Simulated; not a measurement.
# Formation energy and levels of the self-interstitial Mg_i (8-fold void) in MgO (Fm-3m)

Wanted: the transition levels of a self-interstitial in MgO (Fm-3m), from a cell of 54 host atoms with 1 Mg put in.

Method: place-levels on r2SCAN runs: charge-transition levels and formation energies with image-charge correction and potential alignment at the atomic sites.

The experiments to compare with:

For MgO, rocksalt (bulk crystal), “Electronic structure of alkaline earth and post-transition metal oxides” (2009, arxiv:0908.1581) quotes earlier work: band gap (literature experimental gap) 7.83 eV [Literature value based on experiment; other listed experimental values range from 7.7 to …].

This is a report of a sequence of runs, with most program output left out.

## (1) The structure

The cell holds 55 atoms: 28 Mg and 27 O. Its edges and angles: a = 8.919 Å, b = 8.919 Å, c = 8.919 Å, α = 60.0°, β = 60.0°, γ = 60.0°. It derives from MgO (space group Fm-3m). Nearest the centre at fractional (0.250, 0.250, 0.917): Mg55 at 0.00 Å, Mg25 at 1.82 Å, O2 at 1.82 Å, Mg19 at 1.82 Å, Mg7 at 1.82 Å, O12 at 1.82 Å, O24 at 1.82 Å, O6 at 1.82 Å.

Coordinates:

```xyz
55
Lattice="0.0000 6.3066 6.3066 6.3066 0.0000 6.3066 6.3066 6.3066 0.0000" Properties=species:S:1:pos:R:3 pbc="T T T"
Mg    0.0000    0.0000    0.0000
O     2.1022    2.1022    2.1022
Mg    2.1022    2.1022    0.0000
O     4.2044    4.2044    2.1022
Mg    4.2044    4.2044    0.0000
O     6.3066    6.3066    2.1022
Mg    2.1022    0.0000    2.1022
O     4.2044    2.1022    4.2044
Mg    4.2044    2.1022    2.1022
O     6.3066    4.2044    4.2044
Mg    6.3066    4.2044    2.1022
O     8.4088    6.3066    4.2044
Mg    4.2044    0.0000    4.2044
O     6.3066    2.1022    6.3066
Mg    6.3066    2.1022    4.2044
O     8.4088    4.2044    6.3066
Mg    8.4088    4.2044    4.2044
O    10.5110    6.3066    6.3066
Mg    0.0000    2.1022    2.1022
O     2.1022    4.2044    4.2044
Mg    2.1022    4.2044    2.1022
O     4.2044    6.3066    4.2044
Mg    4.2044    6.3066    2.1022
O     6.3066    8.4088    4.2044
Mg    2.1022    2.1022    4.2044
O     4.2044    4.2044    6.3066
Mg    4.2044    4.2044    4.2044
O     6.3066    6.3066    6.3066
Mg    6.3066    6.3066    4.2044
O     8.4088    8.4088    6.3066
Mg    4.2044    2.1022    6.3066
O     6.3066    4.2044    8.4088
Mg    6.3066    4.2044    6.3066
O     8.4088    6.3066    8.4088
Mg    8.4088    6.3066    6.3066
O    10.5110    8.4088    8.4088
Mg    0.0000    4.2044    4.2044
O     2.1022    6.3066    6.3066
Mg    2.1022    6.3066    4.2044
O     4.2044    8.4088    6.3066
Mg    4.2044    8.4088    4.2044
O     6.3066   10.5110    6.3066
Mg    2.1022    4.2044    6.3066
O     4.2044    6.3066    8.4088
Mg    4.2044    6.3066    6.3066
O     6.3066    8.4088    8.4088
Mg    6.3066    8.4088    6.3066
O     8.4088   10.5110    8.4088
Mg    4.2044    4.2044    8.4088
O     6.3066    6.3066   10.5110
Mg    6.3066    6.3066    8.4088
O     8.4088    8.4088   10.5110
Mg    8.4088    8.4088    8.4088
O    10.5110   10.5110   10.5110
Mg    7.3577    7.3577    3.1533
```

The host's dielectric constants go in as inputs: 3.23 for the electrons alone, 10.09 with the ions, from a response run on this crystal (DFPT, PBEsol) at that run's own cell.

The cell's shortest repeat is 8.9 Å.

## (2) Charge states

A transition level is the Fermi level at which two charge states cost the same, so each charge needs its own total energy, at its own relaxed structure.

Random displacements of about 0.05 Å break the site symmetry at the start, so that the relaxation can reach a distorted minimum if there is one. Forces are taken at one point at (¼, ¼, ¼). The cell holds 1 electron more than the neutral one, with a uniform background that keeps it neutral on the whole. The electron count is odd, so at least one spin is unpaired; this run locks the moment at 1 μB.

The sampling was tested on the host first: at the k-points planned (1x1x1 shifted 0.25 0.25 0.25) its energy lies 0.020 eV an atom from the dense-mesh value, under the bound of 0.02 eV set for this test; that bounds the host's error, not the defect's.

One state's input; the others differ in charge, spin, start and seed, and in occupations where the table says so.

The input, qm1_M1.relax/input.yaml:

```yaml
crystal:
  lattice:
    - [0.0, 2.10219755, 2.10219755]
    - [2.10219755, 0.0, 2.10219755]
    - [2.10219755, 2.10219755, 0.0]
  atoms:
    - { symbol: Mg, position: [0.0, 0.0, 0.0] }
    - { symbol: O, position: [0.5, 0.5, 0.5] }
  supercell: [3, 3, 3]
  defects: [{ interstitial: { symbol: Mg, position: [0.25, 0.25, 0.916667] } }]
total_charge: -1
basis:
  ecutwfc: 500
  xc_grid: 2
hamiltonian:
  xc: r2scan
kpoints:
  mp_grid: { grid: [1, 1, 1], shift: [0.25, 0.25, 0.25] }
magnetization:
  spin_polarized: true
  initial_magnetization: 1
  spin_locking: { lock_magnetization: hard }
scf:
  occupations: { method: fixed }
  max_iter: 60
output:
  forces: true
  charged_corrections: { epsilon: 3.23, static_epsilon: 10.09 }
relax:
  f_tol: 0.02
  max_steps: 80
  random_displacement: { amplitude: 0.05, seed: 1103 }
checkpoint:
  write: "../qm1_M1.relax.run"
  compress: false
  write_wavefunctions: true
  write_every: 100000
```

Started as:

```
dft run input.yaml --threads 4 --pin off --max-ram 7536MiB --backend cpu --events-out ev --progress --plain --runs-dir out
```

Defect states can disperse in a cell of this size, so the energy is taken again at a 2×2×2 shifted mesh, on the relaxed structure.

The run of this state that the levels use, under r2SCAN:

The input, qm1_M1.point/input.yaml:

```yaml
crystal:
  checkpoint: "../qm1_M1.relax.run"
  host: checkpoint
total_charge: -1
basis:
  ecutwfc: 500
  xc_grid: 2
hamiltonian:
  xc: r2scan
kpoints:
  mp_grid: { grid: [2, 2, 2], shift: [0.5, 0.5, 0.5] }
magnetization:
  spin_polarized: true
  initial_magnetization: 1
  spin_locking: { lock_magnetization: hard }
scf:
  occupations: { method: fermi_dirac, width: 0.01 }
  max_iter: 60
output:
  forces: true
  eigenvalues: true
  charged_corrections:
    epsilon: 3.23
    static_epsilon: 10.09
    defect_position: [0.25, 0.25, 0.916667]
  eigenstates: { localisation: true }
  populations: true
  efg: {}
  band_densities: [{ bands: [v1, v1] }, { bands: [c1, c1] }]
  write_density: true
  write_potential: true
  volumetric_format: npy
checkpoint:
  read: "../qm1_M1.relax.run"
  write: "../qm1_M1.point.run"
  compress: false
  write_wavefunctions: false
  write_every: 100000
```

Relaxations under r2SCAN at one point at (¼, ¼, ¼); times on 4 threads of Arm Neoverse V2, shared host:

```csv
charge,moment (μB),occupations,outcome,steps,largest displacement against the far atoms (Å),time
−1,1,fixed,converged,10,1.07,4.2 min
0,0,fixed,converged,6,0.42,58 s
+1,1,fixed,converged,6,0.42,2.3 min
+2,0,fixed,converged,7,0.41,66 s
```

Single points under r2SCAN at a 2×2×2 shifted mesh; times on 4 threads of Arm Neoverse V2, shared host:

```csv
charge,moment (μB),occupations,outcome,time
−1,1,fermi-dirac,converged,2.8 min
0,0,fermi-dirac,converged,53 s
+1,1,fermi-dirac,converged,2 min
+2,0,fermi-dirac,converged,49 s
```

Distances (Å) from Mg55 to the nearest atoms after relaxation with r2SCAN:

```csv
charge,moment (μB),1.,2.,3.,4.,5.,6.
−1,1,O 1.87,O 1.87,O 1.87,Mg 2.21,Mg 2.36,Mg 2.36
0,0,O 1.85,O 1.85,O 1.86,O 1.86,Mg 2.24,Mg 2.24
+1,1,O 1.84,O 1.84,O 1.84,O 1.85,Mg 2.23,Mg 2.23
+2,0,O 1.83,O 1.83,O 1.83,O 1.83,Mg 2.22,Mg 2.22
```

## (3) Placing the levels, r2SCAN

A charged cell interacts with its images and the background, and its potential has another zero than the host's. place-levels removes the first by a point-charge model, screened by the static dielectric constant since the ions have relaxed around the charge, and the second by comparing potentials at atoms far from the defect.

The host is a run of the defect-free crystal in the same cutoffs, grids and k-points, so that basis and sampling errors cancel in part in the differences. The host is run in a cell of 2 atoms on a matching mesh. Its band edges are searched through the zone by a band path, so the gap is smaller than, or equal to, that on the mesh. Chemical potentials are energies per atom of Mg (hcp), run with the same functional and cutoff.

The input, levels.point.yaml:

```yaml
host:
  run: host.point.run
states: [qm1_M1.point.run, q0.point.run, qp1_M1.point.run, qp2.point.run]
geometry_from:
  qm1_M1.point.run: qm1_M1.relax.run
  q0.point.run: q0.relax.run
  qp1_M1.point.run: qp1_M1.relax.run
  qp2.point.run: qp2.relax.run
chemical_potentials:
  Mg:
    energy: -1926.408907
    dataset: "<sha256 of the dataset>"
epsilon: 3.23
static_epsilon: 10.09
vertical:
  - { from: qm1_M1.point.run, to: qm1_M1.point_neutral.run }
  - { from: qp1_M1.point.run, to: qp1_M1.point_neutral.run }
  - { from: qp2.point.run, to: qp2.point_neutral.run }
```

Started as:

```
dft place-levels levels.point.yaml -- --threads 4 --pin off --max-ram 7536MiB
```

Wall time 0.38 s (4 threads of Arm Neoverse V2, shared host).

Levels between the charges placed, in eV above the valence top:

```csv
,gap (eV),(+2/+1),(+1/0),(0/−1)
r2SCAN,5.68,5.68,5.70,5.68
```

Corrections by state:

```csv
charge,moment (μB),image terms and alignment (eV),band filling (eV),ε used,"over the lowest of its charge, as the program ranks them, band filling apart (eV)"
+2,0.0,1.775,-,10.09,0.000
+1,1.0,0.658,-,10.09,0.000
0,0.0,0.000,-0.476,-,0.000
−1,1.0,-0.130,-1.144,10.09,0.000
```

The charged structures listed were also run neutral, and place-levels reads from each pair, by the potential or the spins, how wide the charge is by which they differ; that can be the carrier of either run.

```csv
charge,rms radius (Å),spread where it is widest against the cell (Å),wide from (Å),reading
+2,3.6,2.06,1.26,wide
+1,3.8,2.17,1.26,wide
−1,5.4,3.29,1.26,wide
```

The neutral runs of these pairs need not share the spin of the lowest neutral state, and very wide values only mean spread over the cell.

From the program's caveats on the states, each cut to its opening words:

- charge +2: it parts from the run at its places by a charge that spreads by about 2.1 Å along one vector (1.3 Å or more is wide), by its potential at epsilon 3.23, taken [...]
- charge +2: its alignment with the host at atomic sites is doubtful: the mean over the far sites moves by -0.1089 eV from their farther parts to their nearer, more than [...]
- charge +2, +1 (1 μB), 0: its displacements don't fall off away from the defect: farther atoms stand 0.016 Å off the host's places
- charge +1 (1 μB): it parts from the run at its places by a charge that spreads by about 2.2 Å along one vector (1.3 Å or more is wide), by its potential at epsilon 3.23, taken [...]
- charge +1 (1 μB): its alignment with the host at atomic sites is doubtful: the mean over the far sites moves by -0.0992 eV from their farther parts to their nearer, more than [...]
- charge +1 (1 μB): the host's ions (past the first shell or, of a walk that freed a part, those that it held) aren't shown at rest: they stand up to 0.041 Å off their sites, 1.40 [...]
- charge +1 (1 μB): its moments are held at its close (magnetization.spin_locking), by a field of 0.347 eV a Bohr magneton, and its energy and levels are of the state that this [...]
- charge +1 (1 μB), −1 (1 μB): flagged: stability check not made
- charge 0: a band-filling correction moves a carrier to the host's band edge, which changes its energy by -0.476 eV
- charge 0: its alignment with the host at atomic sites is doubtful: the mean over the far sites moves by -0.1116 eV from their farther parts to their nearer, more than [...]
- charge −1 (1 μB): how wide its charge is, is not read beside other atoms or cores, and a band state would take no correction
- charge −1 (1 μB): a band-filling correction moves a carrier to the host's band edge, which changes its energy by -1.144 eV
- charge −1 (1 μB): its alignment with the host at atomic sites is doubtful: a part of the defect, Mg at [0.3816, 0.3819, 0.5204], stands 2.89 Å off the defect's place or the [...]
- charge −1 (1 μB): its alignment with the host at atomic sites is doubtful: the mean over the far sites moves by -0.2172 eV from their farther parts to their nearer, more than [...]

The host's formation energy from the elements is -2.971 eV per atom; it sets how far the chemical potentials can move.

Limit set by the element alone; other compounds of these elements are not counted. Chemical potentials from the elements' reference states: Mg 0.00 eV, O -5.94 eV. Formation energy by charge state (Mg-rich; gap 5.68 eV):

```csv
charge,at valence top (eV),at conduction bottom (eV),correction included (eV)
+2,1.37,12.74,1.77
+1,7.05,12.73,0.66
0,12.75,12.75,-0.48
−1,18.43,12.75,-1.27
```

Fermi level (eV), lowest formation energy (eV) and a bar from the least value:
```
     0.00       1.37 
     0.52       2.40 ###
     1.03       3.44 #####
     1.55       4.47 ########
     2.07       5.50 ###########
     2.58       6.53 ##############
     3.10       7.58 ################
     3.62       8.61 ###################
     4.14       9.64 ######################
     4.65      10.67 #########################
     5.17      11.71 ###########################
     5.68      12.73 ##############################
```

Limit set by the element alone; other compounds of these elements are not counted. Chemical potentials from the elements' reference states: O 0.00 eV, Mg -5.94 eV. Formation energies (O-rich), with the Fermi level at the valence top and at the conduction bottom (gap 5.68 eV):

```csv
charge,at valence top (eV),at conduction bottom (eV),correction included (eV)
+2,7.31,18.68,1.77
+1,12.99,18.68,0.66
0,18.69,18.69,-0.48
−1,24.38,18.69,-1.27
```

```
Fermi level (eV)  lowest formation energy (eV)
            0.00                          7.31
            0.52                          8.35
            1.03                          9.38
            1.55                         10.41
            2.07                         11.44
            2.58                         12.48
            3.10                         13.52
            3.62                         14.55
            4.14                         15.58
            4.65                         16.62
            5.17                         17.65
            5.68                         18.68
```

## (4) The same at the relaxations' own k-points

The relaxations' own energies give the levels at their sampling, for comparison.

The input, levels.relax_mesh.yaml:

```yaml
host:
  run: host.relax.run
states: [qm1_M1.relax.run, q0.relax.run, qp1_M1.relax.run, qp2.relax.run]
chemical_potentials:
  Mg:
    energy: -1926.408907
    dataset: "<sha256 of the dataset>"
```

Started as:

```
dft place-levels levels.relax_mesh.yaml -- --threads 4 --pin off --max-ram 7536MiB
```

Run time: 0.11 s. Hardware: 4 threads.

Levels between neighbouring charges, in eV above the valence top:

```csv
,gap (eV),(+2/+1),(+1/0),(0/−1)
"one point at (¼, ¼, ¼)",5.67,5.08,5.49,5.67
a 2×2×2 shifted mesh,5.68,5.68,5.70,5.68
```

Going from one point at (¼, ¼, ¼) to a 2×2×2 shifted mesh moves the levels that carry no band-filling term by up to 0.60 eV and formation energies against the elements by up to 0.79 eV; band-filling terms, which differ between samplings, are in these energies.

## (5) Another choice

In this try the input is made faulty on purpose, to show what that does.

A choice is tested by changing it alone.

levels.try0.yaml is levels.point.yaml with these lines changed:

```diff
-static_epsilon: 10.09
+static_epsilon: 3.23
```

Started as:

```
dft place-levels levels.try0.yaml -- --threads 4 --pin off --max-ram 7536MiB
```

Run time: 0.37 s. Hardware: 4 threads of Arm Neoverse V2, shared host.

The change: the electronic dielectric constant for relaxed ions.

Levels in eV above the valence top; the changed ones are not the defect's:

```csv
,gap (eV),(+2/+1),(+1/0),(0/−1)
changed,5.68,4.57,5.71,5.68
as set up,5.68,5.68,5.70,5.68
```

The largest shift is 1.11 eV, band-filling terms included.

## (6) What came out

| Quantity | Value |
| --- | --- |
| gap of the host | 5.68 eV (r2SCAN) |
| level (plus 2/plus 1) | 5.68 eV above the valence top, at the conduction bottom |
| level (plus 1/0) | 5.70 eV above the valence top, past the conduction bottom, not a change between lowest states (6.17 eV above the valence top without the band-filling term) |
| level (0/minus 1) | 5.68 eV above the valence top, at the conduction bottom, not a change between lowest states (6.35 eV above the valence top without the band-filling term) |
| lowest of the charges placed, just above the valence top (0.02 eV) | +2 |
| lowest of the charges placed, just below the conduction bottom (0.02 eV) | +2 |
| lowest formation energy at mid-gap of the charges run, Mg-rich | 7.05 eV |
| lowest formation energy at mid-gap of the charges run, O-rich | 13.00 eV |
| standing of these levels | doubtful, see below |

In words: Of the charges placed (−1, 0, +1 and +2), +2 is the lowest from 0.02 eV above the valence top to 0.02 eV below the conduction bottom, a gap of 5.68 eV. A neutral run at a charged structure lies 0.40 eV below the neutral state placed. Unless it holds a band carrier, charge 0 isn't at its lowest here, and with that energy the steps would read (+1/0) 5.30 eV and (0/−1) 6.08 eV, which can change which charges are lowest. (+2/+1) lies 0.00 eV from a band edge, less than the doubt on such levels. Charges above +2 were not placed, so these runs say nothing of levels that involve them. States placed: +2 at 0 μB; +1 at 1 μB; 0 at 0 μB; −1 at 1 μB. Other spin states or structures, where not listed, weren't placed. The program finds carriers beyond a band edge of the host and adds a band-filling term at charge −1 (-1.14 eV) and 0 (-0.48 eV); steps to such a charge show no bound level, and a defect level inside a band would be read the same way. Corrections reach 1.8 eV, so the cell is small for these charges and their levels are rough. Going from one point at (¼, ¼, ¼) to a 2×2×2 shifted mesh moves the levels that carry no band-filling term by up to 0.60 eV and formation energies against the elements by up to 0.79 eV; band-filling terms, which differ between samplings, are in these energies. The program doubts the alignment of potentials for at least one state, a sign that the cell is small. Keep in mind: the images are only 8.9 Å apart; r2SCAN makes the gap too small and tends to spread out bound carriers; where a gas molecule sets a chemical potential or the host's formation energy, its binding is uncorrected; force components of up to 0.53 eV/Å remain in a run at the final settings.

Calculation against experiment:

| quantity | measured | r2SCAN |
| --- | --- | --- |
| band gap (least gap of the host) (eV) | 7.83 | 5.68 (-2.15 eV) |

Measured values from arxiv:0908.1581 (2009).

Verdict: The band gap is off by -2.15 eV: a clear miss. Local and semilocal functionals usually give gaps below the measured ones. Zero-point and thermal motion shift the measured gap.

[Logs are printed without paths, hosts, clocks, repeated set-up lines and the standing remarks that a program may print on its own settings, such as how far it seeks lower states.]

[Hosts, paths, dates, database ids (printed as entryN), source tags and the programs' standing remarks are cut or masked in the printed files.]

[Where a table of states has a column of steps, it counts the stored structures, which are thinned; the runs took as many ionic steps or more.]

[A defect's name tells the site on which it was built; relaxed atoms can leave that site.]

[For some hosts the program warned that the k-mesh of the response run may be too coarse for force constants and the static dielectric constant; such warnings are not shown here.]
